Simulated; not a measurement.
**Bands by layer and vacuum level of the (100) face of LiPb (slab Li4Pb3)**

How far below the vacuum do the levels of the (100) face of LiPb (slab Li4Pb3) lie, and where along the normal do they sit?

Program: an electronic-structure code. Level of theory: DFT, PBEsol, plane-wave PAW, default files, scalar-relativistic, in the first sound run; inputs show where later runs differ. Results are calculated unless marked as measured.

### 1. The starting structure

The cell holds 7 atoms: 4 Li and 3 Pb. Its edges and angles: a = 3.542 Å, b = 3.542 Å, c = 23.626 Å, α = 90.0°, β = 90.0°, γ = 90.0°. It derives from LiPb. How the cell was made: not stoichiometric; both faces alike. Regions: L1, 1 atom (1 Li); L2, 1 atom (1 Pb); L3, 1 atom (1 Li); mid, 1 atom (1 Pb); rest, 3 atoms (2 Li and 1 Pb). Vacuum lies along c.

### 2. Relaxing the atoms

The cut or typed positions aren't at rest, and spectra shift with geometry, so the relaxation comes first. 3 atoms are held to stand for the bulk.

The input, input.yaml:

```yaml
crystal:
  lattice:
    - [3.5418427564, 0.0, 0.0]
    - [0.0, 3.5418427564, 0.0]
    - [0.0, 0.0, 23.6255282692]
  atoms:
    - { symbol: Li, position: [0.5, 0.5, 0.724873877] }
    - { symbol: Pb, position: [1.0, 1.0, 0.649915918] }
    - { symbol: Li, position: [0.5, 0.5, 0.574957959] }
    - { symbol: Pb, position: [1.0, 1.0, 0.5] }
    - { symbol: Li, position: [0.5, 0.5, 0.425042041] }
    - { symbol: Pb, position: [1.0, 1.0, 0.350084082] }
    - { symbol: Li, position: [0.5, 0.5, 0.275126123] }
kpoints:
  mp_grid: { grid: [8, 8, 1] }
scf:
  occupations: { method: fermi_dirac, width: 0.05 }
  n_extra_bands: 8
hamiltonian:
  xc: pbesol
  pseudopotentials: { kind: paw }
output:
  forces: true
  write_potential: true
  volumetric_format: []
relax:
  f_tol: 0.03
  max_steps: 45
  constraints: [{ sites: [2, 3, 4] }]
```

Launch:

```sh
> dft run input.yaml --threads 2 --pin off --max-ram 4096MiB --backend cpu --events-out ev --progress --plain --runs-dir out
```

Numbers of over 12 decimals in the logs are rounded to 6 here.

What it wrote:

```text
scf.n_extra_bands = 8 over 27 filled bands (N_el = 54.0): the run solves 35 bands
Engine: dft, aarch64-unknown-linux-gnu
Pseudopotentials: kind: paw
Pseudopotential: Li, paw, valence charge 3, recommended cutoff 420 eV (normal), Li.paw
Pseudopotential: Pb, paw, valence charge 14, recommended cutoff 420 eV (normal), Pb.paw
Functional definition: PBEsol
  exchange = pbesol_x
  correlation = pbesol_c
Crystal: 7 atoms, lattice volume = 296.374 Å³
Basis set: ecut = 420 eV, 5795 PW (Γ), exchange–correlation on 48×48×320 points (8 copies of the dense FFT grid, shifted against one another)
Bands: 35, of which v1, the nominal top of the filled ones, is band 27 counted from 1 (26 counted from 0)
Symmetry: 16 space group operations
Space group: P4/mmm (ITA 123), of the structure as read, at distance tolerance 6.7e-5 Å
k-points: 15 of 64
Non-local potential: Li, projectors of the file, l = 0: 3, l = 1: 2, l = 2: 1
Non-local potential: Pb, projectors of the file, l = 0: 2, l = 1: 2, l = 2: 2, l = 3: 2
PAW form: soft (Blöchl's): semilocal exchange-correlation on the pseudo side does not see the compensation charge
PAW frozen core: Pb, regenerated for the run's functional, and the local potential with it (the file was generated under x = pbe(κ = 0.804, μ = 0.219515), c = pbe(β = 0.066725))
PAW one-centre angular grid: Li, 110 points (default); XC on 64 Gauss nodes
PAW one-centre angular grid: Pb, 590 points (default); XC on 64 Gauss nodes
Initial density: superposition of atomic densities (neutral atoms: chi_scale 0, normalization atom), corrected by the library's trained network
Initial wavefunctions: pseudopotential atomic-orbital guess
Functional: x = pbesol(κ = 0.804, μ = 0.123457), c = pbesol(β = 0.046)
SCF iter   1: F=—  HF=-36078.064329 eV  |F-HF|=—  |Δ(HF+E_count)|=         —  Δρ=2.18e-3  dr2=2.06e-1  ethr=1.77e-3  ⟨swp⟩=9.8  Hψ=2952  notcnv=0  defer=3
preconditioner: auto → LDOS  [insulator: Δε(μ)=0.150 eV  Ē_g=14.736 eV  σ=0.050 eV  W_gap=0.54  n_scr=42 (ndim 8)  ℏωp=14.6 eV  f_vac=0.432  D(μ)=3.50/eV (n_scr^D=10)  ε∞_Penn≈2.0  β→1.0]
SCF iter   2: F=—  HF=-36078.052360 eV  |F-HF|=—  |Δ(HF+E_count)|=   1.20e-2  Δρ=1.42e-3  dr2=1.68e-1  ethr=3.81e-4  ⟨swp⟩=3.1  Hψ=791  notcnv=0  defer=23
SCF iter   3: F=—  HF=-36078.041531 eV  |F-HF|=—  |Δ(HF+E_count)|=   1.08e-2  Δρ=2.74e-4  dr2=1.19e-3  ethr=3.10e-4  ⟨swp⟩=2.3  Hψ=606  notcnv=0  defer=23
SCF iter   4: F=—  HF=-36078.041498 eV  |F-HF|=—  |Δ(HF+E_count)|=   3.31e-5  Δρ=1.09e-4  dr2=2.74e-4  ethr=2.20e-6  ⟨swp⟩=2.0  Hψ=668  notcnv=0  defer=22
SCF iter   5: F=—  HF=-36078.041493 eV  |F-HF|=—  |Δ(HF+E_count)|=   5.10e-6  Δρ=4.01e-5  dr2=9.06e-5  ethr=5.08e-7  ⟨swp⟩=1.4  Hψ=508  notcnv=0  defer=22
SCF iter   6: F=-36078.041481 eV  HF=-36078.041487 eV  |F-HF|=6.72e-6  |Δ(HF+E_count)|=   5.75e-6  Δρ=9.71e-6  dr2=8.16e-6  ethr=4.17e-8  ⟨swp⟩=9.5  Hψ=3851  notcnv=0
SCF 1 converged in 6 iterations: F = -36078.041481 eV  dr2 = 8.16e-6
  greatest PAW one-centre occupation: 0.999 electrons in one spin orbital (limit 2), on the Li atom at site 4 (counted from 0), in its partial waves of l = 0
relax step   1: F+E_penalty+E_count = -36078.04148056 eV  Δ(F+E_penalty+E_count) = +0.000e0 eV  max|allowed force component| = 3.143e-1 eV/Å  Δτ_max = 0.0000 Å  (6 SCF iters, dr2 threshold 2.25e-5 eV, accepted)
Initial density: handed on by an earlier stage of this run
Initial wavefunctions: those handed on with the density
iter 1 solved again at ethr=6.59e-5 eV; its pass at ethr=3.10e-3 eV (dr2=3.56e-2 eV) is discarded
SCF iter   1: F=—  HF=-36078.127174 eV  |F-HF|=—  |Δ(HF+E_count)|=         —  Δρ=1.97e-3  dr2=4.32e-2  ethr=6.59e-5  ⟨swp⟩=1.5  Hψ=1928  notcnv=0  defer=26
eigensolver tolerance schedule calibrated: the retry pair's looser diagonalisation under-reported the residual by θ = 0.18 (0.11/decade); ethr = c·dr2/N_el runs at the constant in force after the calibration composes with the one it found (an armed cap, an earlier calibration), c = 8.9e-2
preconditioner: auto → LDOS  [metal: Δε(μ)=0.069 eV  Ē_g=14.836 eV  σ=0.050 eV  W_gap=0.32  n_scr=42 (ndim 8)  ℏωp=14.6 eV  f_vac=0.446  D(μ)=2.80/eV (n_scr^D=8)  β→1.0]
SCF iter   2: F=—  HF=-36078.123509 eV  |F-HF|=—  |Δ(HF+E_count)|=   3.67e-3  Δρ=8.49e-4  dr2=6.43e-3  ethr=6.59e-5  ⟨swp⟩=3.3  Hψ=921  notcnv=0  defer=26
SCF iter   3: F=—  HF=-36078.123428 eV  |F-HF|=—  |Δ(HF+E_count)|=   8.12e-5  Δρ=6.41e-4  dr2=2.58e-3  ethr=1.06e-5  ⟨swp⟩=2.1  Hψ=900  notcnv=0  defer=26
SCF iter   4: F=—  HF=-36078.122853 eV  |F-HF|=—  |Δ(HF+E_count)|=   5.75e-4  Δρ=1.18e-4  dr2=1.37e-4  ethr=4.26e-6  ⟨swp⟩=2.0  Hψ=832  notcnv=0  defer=26
SCF iter   5: F=—  HF=-36078.122827 eV  |F-HF|=—  |Δ(HF+E_count)|=   2.57e-5  Δρ=3.18e-5  dr2=1.26e-5  ethr=2.27e-7  ⟨swp⟩=2.0  Hψ=763  notcnv=0  defer=26
SCF iter   6: F=-36078.122826 eV  HF=-36078.122826 eV  |F-HF|=1.72e-7  |Δ(HF+E_count)|=   7.42e-7  Δρ=8.77e-6  dr2=4.09e-7  ethr=1.02e-8  ⟨swp⟩=10.7  Hψ=3934  notcnv=0
SCF 2 converged in 6 iterations: F = -36078.122826 eV  dr2 = 4.09e-7
  Residual-converged pass: ⟨swp⟩=1.0  Hψ=585  notcnv=0  max |occ|·‖R‖ = 7.0e-9 eV (tolerance 1.0e-8 eV)  dr2=4.09e-7  dr2_onsite=1.48e-8  max |Δocc| = 1.2e-10
  greatest PAW one-centre occupation: 1.000 electrons in one spin orbital (limit 2), on the Li atom at site 6 (counted from 0), in its partial waves of l = 0
relax step   2: F+E_penalty+E_count = -36078.12282614 eV  Δ(F+E_penalty+E_count) = -8.135e-2 eV  max|allowed force component| = 9.106e-2 eV/Å  Δτ_max = 0.1949 Å  (6 SCF iters, dr2 threshold 6.17e-6 eV, accepted)
SCF iter   1: F=—  HF=-36078.154528 eV  |F-HF|=—  |Δ(HF+E_count)|=         —  Δρ=3.11e-3  dr2=1.95e-1  ethr=9.19e-4  ⟨swp⟩=6.0  Hψ=1686  notcnv=0  defer=14
preconditioner: auto → LDOS  [metal: Δε(μ)=0.099 eV  Ē_g=14.950 eV  σ=0.050 eV  W_gap=0.46  n_scr=42 (ndim 8)  ℏωp=14.6 eV  f_vac=0.462  D(μ)=2.56/eV (n_scr^D=8)  β→1.0]
SCF iter   2: F=—  HF=-36078.134424 eV  |F-HF|=—  |Δ(HF+E_count)|=   2.01e-2  Δρ=5.86e-4  dr2=3.34e-3  ethr=3.61e-4  ⟨swp⟩=2.8  Hψ=756  notcnv=0  defer=29
SCF iter   3: F=—  HF=-36078.134927 eV  |F-HF|=—  |Δ(HF+E_count)|=   5.02e-4  Δρ=1.45e-4  dr2=1.82e-4  ethr=6.19e-6  ⟨swp⟩=2.2  Hψ=713  notcnv=0  defer=29
SCF iter   4: F=—  HF=-36078.135022 eV  |F-HF|=—  |Δ(HF+E_count)|=   9.51e-5  Δρ=9.82e-5  dr2=7.21e-5  ethr=3.37e-7  ⟨swp⟩=2.0  Hψ=840  notcnv=0  defer=29
SCF iter   5: F=—  HF=-36078.135041 eV  |F-HF|=—  |Δ(HF+E_count)|=   1.95e-5  Δρ=3.80e-5  dr2=1.08e-5  ethr=1.33e-7  ⟨swp⟩=2.0  Hψ=805  notcnv=0  defer=29
SCF iter   6: F=—  HF=-36078.135041 eV  |F-HF|=—  |Δ(HF+E_count)|=   1.64e-7  Δρ=5.27e-6  dr2=1.24e-7  ethr=2.01e-8  ⟨swp⟩=2.0  Hψ=792  notcnv=0  defer=29
SCF iter   7: F=-36078.135041 eV  HF=-36078.135041 eV  |F-HF|=1.30e-8  |Δ(HF+E_count)|=   3.04e-8  Δρ=2.12e-6  dr2=1.91e-8  ethr=1.85e-10  ⟨swp⟩=9.6  Hψ=3559  notcnv=0
SCF 3 converged in 7 iterations: F = -36078.135041 eV  dr2 = 1.91e-8
relax step   3: F+E_penalty+E_count = -36078.13504101 eV  Δ(F+E_penalty+E_count) = -1.221e-2 eV  max|allowed force component| = 3.521e-2 eV/Å  Δτ_max = 0.1725 Å  (7 SCF iters, accepted)
SCF iter   1: F=—  HF=-36078.139253 eV  |F-HF|=—  |Δ(HF+E_count)|=         —  Δρ=8.12e-4  dr2=1.38e-2  ethr=2.44e-4  ⟨swp⟩=4.6  Hψ=1246  notcnv=0  defer=29
preconditioner: auto → LDOS  [metal: Δε(μ)=0.132 eV  Ē_g=14.809 eV  σ=0.050 eV  W_gap=0.46  n_scr=42 (ndim 8)  ℏωp=14.6 eV  f_vac=0.458  D(μ)=3.14/eV (n_scr^D=10)  β→1.0]
SCF iter   2: F=—  HF=-36078.137738 eV  |F-HF|=—  |Δ(HF+E_count)|=   1.51e-3  Δρ=1.83e-4  dr2=8.05e-4  ethr=2.56e-5  ⟨swp⟩=1.8  Hψ=699  notcnv=0  defer=29
SCF iter   3: F=—  HF=-36078.137756 eV  |F-HF|=—  |Δ(HF+E_count)|=   1.78e-5  Δρ=4.47e-5  dr2=1.43e-5  ethr=1.49e-6  ⟨swp⟩=2.0  Hψ=580  notcnv=0  defer=29
SCF iter   4: F=—  HF=-36078.137773 eV  |F-HF|=—  |Δ(HF+E_count)|=   1.64e-5  Δρ=2.73e-5  dr2=7.87e-6  ethr=2.64e-8  ⟨swp⟩=2.1  Hψ=803  notcnv=0  defer=29
SCF iter   5: F=—  HF=-36078.137772 eV  |F-HF|=—  |Δ(HF+E_count)|=   4.55e-7  Δρ=7.60e-6  dr2=5.33e-7  ethr=1.46e-8  ⟨swp⟩=2.0  Hψ=785  notcnv=0  defer=29
SCF iter   6: F=-36078.137772 eV  HF=-36078.137772 eV  |F-HF|=1.83e-8  |Δ(HF+E_count)|=   4.26e-8  Δρ=2.96e-6  dr2=3.46e-8  ethr=1.85e-10  ⟨swp⟩=9.9  Hψ=3627  notcnv=0
SCF 4 converged in 6 iterations: F = -36078.137772 eV  dr2 = 3.46e-8
relax step   4: F+E_penalty+E_count = -36078.13777223 eV  Δ(F+E_penalty+E_count) = -2.731e-3 eV  max|allowed force component| = 6.713e-3 eV/Å  Δτ_max = 0.0466 Å  (6 SCF iters, accepted)
NSCF: frozen V_eff on 15 k-points
the band table was solved once a step of the walk had ended and its energy, with any forces and stress, was formed, with the checks that follow a solve (2908 applications of the Hamiltonian). They found nothing against the state; the energy, forces and stress were not computed again (output.eigenvalues in the input reference)
WARN: The output density's exchange-correlation potential varies sharply where the density is thin. Do not read a vacuum level from v_tot or v_xc, or from such a field of the output density. On a cell that repeats whose density bears no net charge and no dipole along the vacuum's axis use v_es (v_loc + v_h of the components); under efield.dipole_correction with no amplitude use v_es + v_field, which holds any externa [...]
SCF converged after 6 iterations
Free energy (F): -36078.137772 eV
Harris-Foulkes:  -36078.137772 eV  (|F-HF|=1.83e-8)
Internal energy: -36078.112443 eV  (E = F + TS)
E sigma→0 (E₀):  -36078.125107 eV
Entropy (-TS):   -0.025330 eV (-3.619 meV/atom)
Fermi energy:    2.308810 eV
--- Per-component energies (eV) ---
  E_band       = -806.364483
  E_kinetic    = 958.698082
  E_local      = -28507.875705  (includes V_loc(G=0)·N_el)
  E_nonlocal   = 921.673658
  E_hartree    = 13667.631171
  E_xc         = -697.816488
  E_vxc        = -451.631082  (∫ρ·V_xc dr)
  E_paw        = -30850.803207  (= ΣΔE_a)
  E_vpaw       = -1062.478012  (= ΣTr[D̂ρ^β])
  E_aug_tail   = 0.000205  (compensation charges beyond the density's cutoff)
  E_ewald      = 8430.193492
  E_core_change = 0.186350  (= ΣΔE_core)
  E_smearing   = -0.025330  (= −TS)
  E_closure    = -0.000000  (closes the sum)
  Σ components = -36078.137772   (vs F -36078.137772, Δ=0.00e0)
--- Forces (eV/Å), atoms counted from 1 ---
  atom   1  Li    -0.00000000     0.00000000     0.00671329
  atom   2  Pb     0.00000000     0.00000000    -0.00052775
  atom   3  Li    -0.00000000     0.00000000    -0.03164639
  atom   4  Pb    -0.00000000    -0.00000000     0.00000000
  atom   5  Li    -0.00000000     0.00000000     0.03164639
  atom   6  Pb    -0.00000000     0.00000000     0.00052775
  atom   7  Li     0.00000000     0.00000000    -0.00671329
  max |Σ_I F_I| component: 8.67e-19 eV/Å
--- Band table (eV; the first three rows and the last of 15) ---
  k-point 0: bands = [... 23 lower, 0.2898, 1.9389, 3.3624, 4.2751, 4.7752, 4.7752, 5.1491, 5.3167, ... 4 higher]
  k-point 1: bands = [... 23 lower, 0.4399, 2.1055, 3.2557, 3.5300, 3.7181, 4.4710, 4.4952, 4.9911, ... 4 higher]
  k-point 2: bands = [... 23 lower, 0.8503, 1.0404, 1.4498, 2.1198, 2.6153, 4.0186, 4.9477, 5.6110, ... 4 higher]
  k-point 14: bands = [... 23 lower, -0.2372, 0.2919, 0.2919, 1.2247, 1.2247, 2.4291, 4.2436, 4.6654, ... 4 higher]
--- Relaxed structure (4 steps of the walk, 4 accepted, 0 SCFs on fresh bases) ---
  F+E_penalty+E_count = -36078.13777223 eV   max|allowed force component| = 6.713e-3 eV/Å
  atoms:
    - { symbol: Li, position: [0.5, 0.5, 0.711298] }
    - { symbol: Pb, position: [1.0, 1.0, 0.647563] }
    - { symbol: Li, position: [0.5, 0.5, 0.574957959] }
    - { symbol: Pb, position: [1.0, 1.0, 0.5] }
    - { symbol: Li, position: [0.5, 0.5, 0.425042] }
    - { symbol: Pb, position: [1.0, 1.0, 0.352437] }
    - { symbol: Li, position: [0.5, 0.5, 0.288702] }
```

The job ended after 17 s (2 threads of Arm Neoverse V1, shared host; peak memory 0.57 GiB; 33 s of CPU time).

Step by step:

```
step  energy less that of the first step (eV)  largest force component (eV/Å)
   1                                   0.0000                          0.3143
   2                                  -0.0813                          0.0911
   3                                  -0.0936                          0.0352
   4                                  -0.0963                          0.0067
```

The run keeps the 16 symmetry operations that it works with, so distortions that break them were not tested.

The atoms that moved most (Å):

```csv
atom,dx,dy,dz,length
Li1,0.000,0.000,-0.321,0.321
Li7,0.000,0.000,0.321,0.321
Pb6,0.000,0.000,0.056,0.056
Pb2,0.000,0.000,-0.056,0.056
```

Final coordinates:

```cif
data_structure
_symmetry_space_group_name_H-M 'P 1'
_symmetry_Int_Tables_number 1
_cell_length_a 3.5418
_cell_length_b 3.5418
_cell_length_c 23.6255
_cell_angle_alpha 90.000
_cell_angle_beta 90.000
_cell_angle_gamma 90.000
_cell_volume 296.37
loop_
_atom_site_label
_atom_site_type_symbol
_atom_site_fract_x
_atom_site_fract_y
_atom_site_fract_z
_atom_site_occupancy
Li1 Li 0.50000 0.50000 0.71130 1
Pb2 Pb 0.00000 0.00000 0.64756 1
Li3 Li 0.50000 0.50000 0.57496 1
Pb4 Pb 0.00000 0.00000 0.50000 1
Li5 Li 0.50000 0.50000 0.42504 1
Pb6 Pb 0.00000 0.00000 0.35244 1
Li7 Li 0.50000 0.50000 0.28870 1
```

Numbers from this step:

```yaml
free_energy: -36078.1378 eV
energy_at_zero_smearing: -36078.1251 eV
smearing_term_ts: 0.02533 eV
fermi_energy: 2.309 eV
symmetry_operations: 16
work_function_upper_face: 2.9 eV
work_function_lower_face: 2.9 eV
```

The relaxation ends 14 meV an atom lower, with a largest force component of 0.0067 eV/Å on the free atoms.

### 3. Layer-resolved bands, DOS and potential

This is the main run. States are solved along the surface zone's path and weighed by where they lie along the normal, since photoemission sees the top layers.

The input, input.yaml:

```yaml
crystal:
  lattice:
    - [3.5418427564, 0.0, 0.0]
    - [0.0, 3.5418427564, 0.0]
    - [0.0, 0.0, 23.6255282692]
  atoms:
    - { symbol: Li, position: [0.5, 0.5, 0.7112979864] }
    - { symbol: Pb, position: [1.0, 1.0, 0.6475630326] }
    - { symbol: Li, position: [0.5, 0.5, 0.574957959] }
    - { symbol: Pb, position: [1.0, 1.0, 0.5] }
    - { symbol: Li, position: [0.5, 0.5, 0.425042041] }
    - { symbol: Pb, position: [1.0, 1.0, 0.3524369674] }
    - { symbol: Li, position: [0.5, 0.5, 0.2887020136] }
kpoints:
  mp_grid: { grid: [10, 10, 1] }
scf:
  occupations: { method: fermi_dirac, width: 0.05 }
  n_extra_bands: 8
hamiltonian:
  xc: pbesol
  pseudopotentials: { kind: paw }
output:
  forces: true
  write_potential: true
  volumetric_format: []
  efg: { contact_densities: true }
  dos:
    projected: true
    de: 0.05
    e_range: [-30, 12]
    method: { smearing: { sigma: 0.15, scheme: gaussian } }
  eigenstates:
    kpoints:
      - [0.5, 0.5, 0.0]
      - [0.475, 0.475, 0.0]
      - [0.45, 0.45, 0.0]
      - [0.425, 0.425, 0.0]
      - [0.4, 0.4, 0.0]
      - [0.375, 0.375, 0.0]
      # [... 40 more points ...]
      - [0.5, 0.42857143, 0.0]
      - [0.5, 0.46428571, 0.0]
    e_range: [-8.0, 4.0]
    unfold:
      supercell_matrix: [[1, 0, 0], [0, 1, 0], [0, 0, 1]]
      layers:
        axis: 3
        edges: [0.105818, 0.387563, 0.443782, 0.556218, 0.612437, 0.894182]
```

What it wrote:

```text
[...]
Pb: output.efg is read without spin–orbit coupling, which moves field gradients at and beside such atoms by some per cent and up to a factor of two; PAW files take it under magnetization.noncollinear and magnetization.spin_orbit
[...]
Crystal: 7 atoms, lattice volume = 296.374 Å³
Basis set: ecut = 420 eV, 5795 PW (Γ), exchange–correlation on 48×48×320 points (8 copies of the dense FFT grid, shifted against one another)
Bands: 35, of which v1, the nominal top of the filled ones, is band 27 counted from 1 (26 counted from 0)
Symmetry: 16 space group operations
[...]
k-points: 21 of 100
[...]
SCF iter   1: F=—  HF=-36078.178271 eV  |F-HF|=—  |Δ(HF+E_count)|=         —  Δρ=2.12e-3  dr2=1.42e-1  ethr=1.77e-3  ⟨swp⟩=10.0  Hψ=4179  notcnv=0  defer=7
[...]
SCF iter   7: F=-36078.163636 eV  HF=-36078.163636 eV  |F-HF|=1.54e-8  |Δ(HF+E_count)|=   1.22e-7  Δρ=2.42e-6  dr2=2.89e-8  ethr=1.85e-10  ⟨swp⟩=15.3  Hψ=6112  notcnv=0
SCF 1 converged in 7 iterations: F = -36078.163636 eV  dr2 = 2.89e-8
[...]
NSCF: frozen V_eff on 48 k-points
[...]
SCF converged after 7 iterations
Free energy (F): -36078.163636 eV
[...]
Internal energy: -36078.142274 eV  (E = F + TS)
E sigma→0 (E₀):  -36078.152955 eV
Entropy (-TS):   -0.021362 eV (-3.052 meV/atom)
Fermi energy:    2.378138 eV
[...]
--- Forces (eV/Å), atoms counted from 1 ---
  atom   1  Li     0.00000000     0.00000000     0.00876809
  atom   2  Pb     0.00000000     0.00000000    -0.03339872
  atom   3  Li     0.00000000     0.00000000    -0.01636913
  atom   4  Pb     0.00000000    -0.00000000     0.00000000
  atom   5  Li     0.00000000     0.00000000     0.01636913
  atom   6  Pb     0.00000000     0.00000000     0.03339872
  atom   7  Li     0.00000000     0.00000000    -0.00876809
  max |Σ_I F_I| component: 5.20e-18 eV/Å
--- PAW observables at the nuclei: V_zz in 10²¹ V/m², potentials from the cell's mean, atoms counted from 1 ---
  atom   1  Li V_zz =    +0.122815   η = 0.0000   by run symmetry: allowed
            electrostatic potential = -162.990718 V   contact ρ = 93.011830 e/Å³
  atom   2  Pb V_zz =   -16.582993   η = 0.0000   by run symmetry: allowed
            electrostatic potential = -17470.574814 V   contact ρ = 16511508.255604 e/Å³
  atom   3  Li V_zz =    +0.002935   η = 0.0000   by run symmetry: allowed
            electrostatic potential = -163.612362 V   contact ρ = 92.982552 e/Å³
  atom   4  Pb V_zz =    +7.663074   η = 0.0000   by run symmetry: allowed
            electrostatic potential = -17470.504684 V   contact ρ = 16511610.837640 e/Å³
  atom   5  Li V_zz =    +0.002935   η = 0.0000   by run symmetry: allowed
            electrostatic potential = -163.612362 V   contact ρ = 92.982552 e/Å³
  atom   6  Pb V_zz =   -16.582993   η = 0.0000   by run symmetry: allowed
            electrostatic potential = -17470.574814 V   contact ρ = 16511508.255604 e/Å³
  atom   7  Li V_zz =    +0.122815   η = 0.0000   by run symmetry: allowed
            electrostatic potential = -162.990718 V   contact ρ = 93.011830 e/Å³
--- Band table (eV; the first three rows and the last of 21) ---
  k-point 0: bands = [... 23 lower, 0.2873, 1.9387, 3.3657, 4.2766, 4.7660, 4.7660, 5.1570, 5.3049, ... 4 higher]
  k-point 1: bands = [... 23 lower, 0.3840, 2.0459, 3.4740, 3.6832, 4.1386, 4.4229, 4.9048, 4.9658, ... 4 higher]
  k-point 2: bands = [... 23 lower, 0.6602, 1.8917, 2.2417, 2.4530, 3.0144, 3.8010, 4.7333, 5.3101, ... 4 higher]
  k-point 20: bands = [... 23 lower, -0.2470, 0.2794, 0.2794, 1.2111, 1.2111, 2.4315, 4.2439, 4.6499, ... 4 higher]
```

Wall time 19 s (2 threads); peak memory 0.66 GiB; 37 s of CPU time.

Reading the cycles: dr2 is the Hartree energy of the density residual (eV), the measure of convergence; HF is the Harris–Foulkes estimate of the energy, which meets the free energy F at convergence.

Numbers from this step:

- free energy: -36078.1636 eV
- energy at zero smearing: -36078.1530 eV
- smearing term TS: 0.02136 eV
- Fermi energy: 2.378 eV
- zero of energy: Fermi level
- share of occupied states in no projected shell: 0.0073 of the occupied states in the window
- DOS at the Fermi level: 2.535 states/eV/cell
- work function, upper face: 2.838 eV
- work function, lower face: 2.838 eV

(Part 1 of 3 ends here.)

[Logs are printed without paths, hosts, clocks, repeated set-up lines and the standing remarks that a program may print on its own settings, such as how far it seeks lower states.]

[Hosts, paths, dates, database ids (printed as entryN), source tags and the programs' standing remarks are cut or masked in the printed files.]

[Maps of the electrostatic potential energy from the program leave out the sawtooth potential of an applied field or a dipole correction, so their vacuum need not be flat; work functions include it.]
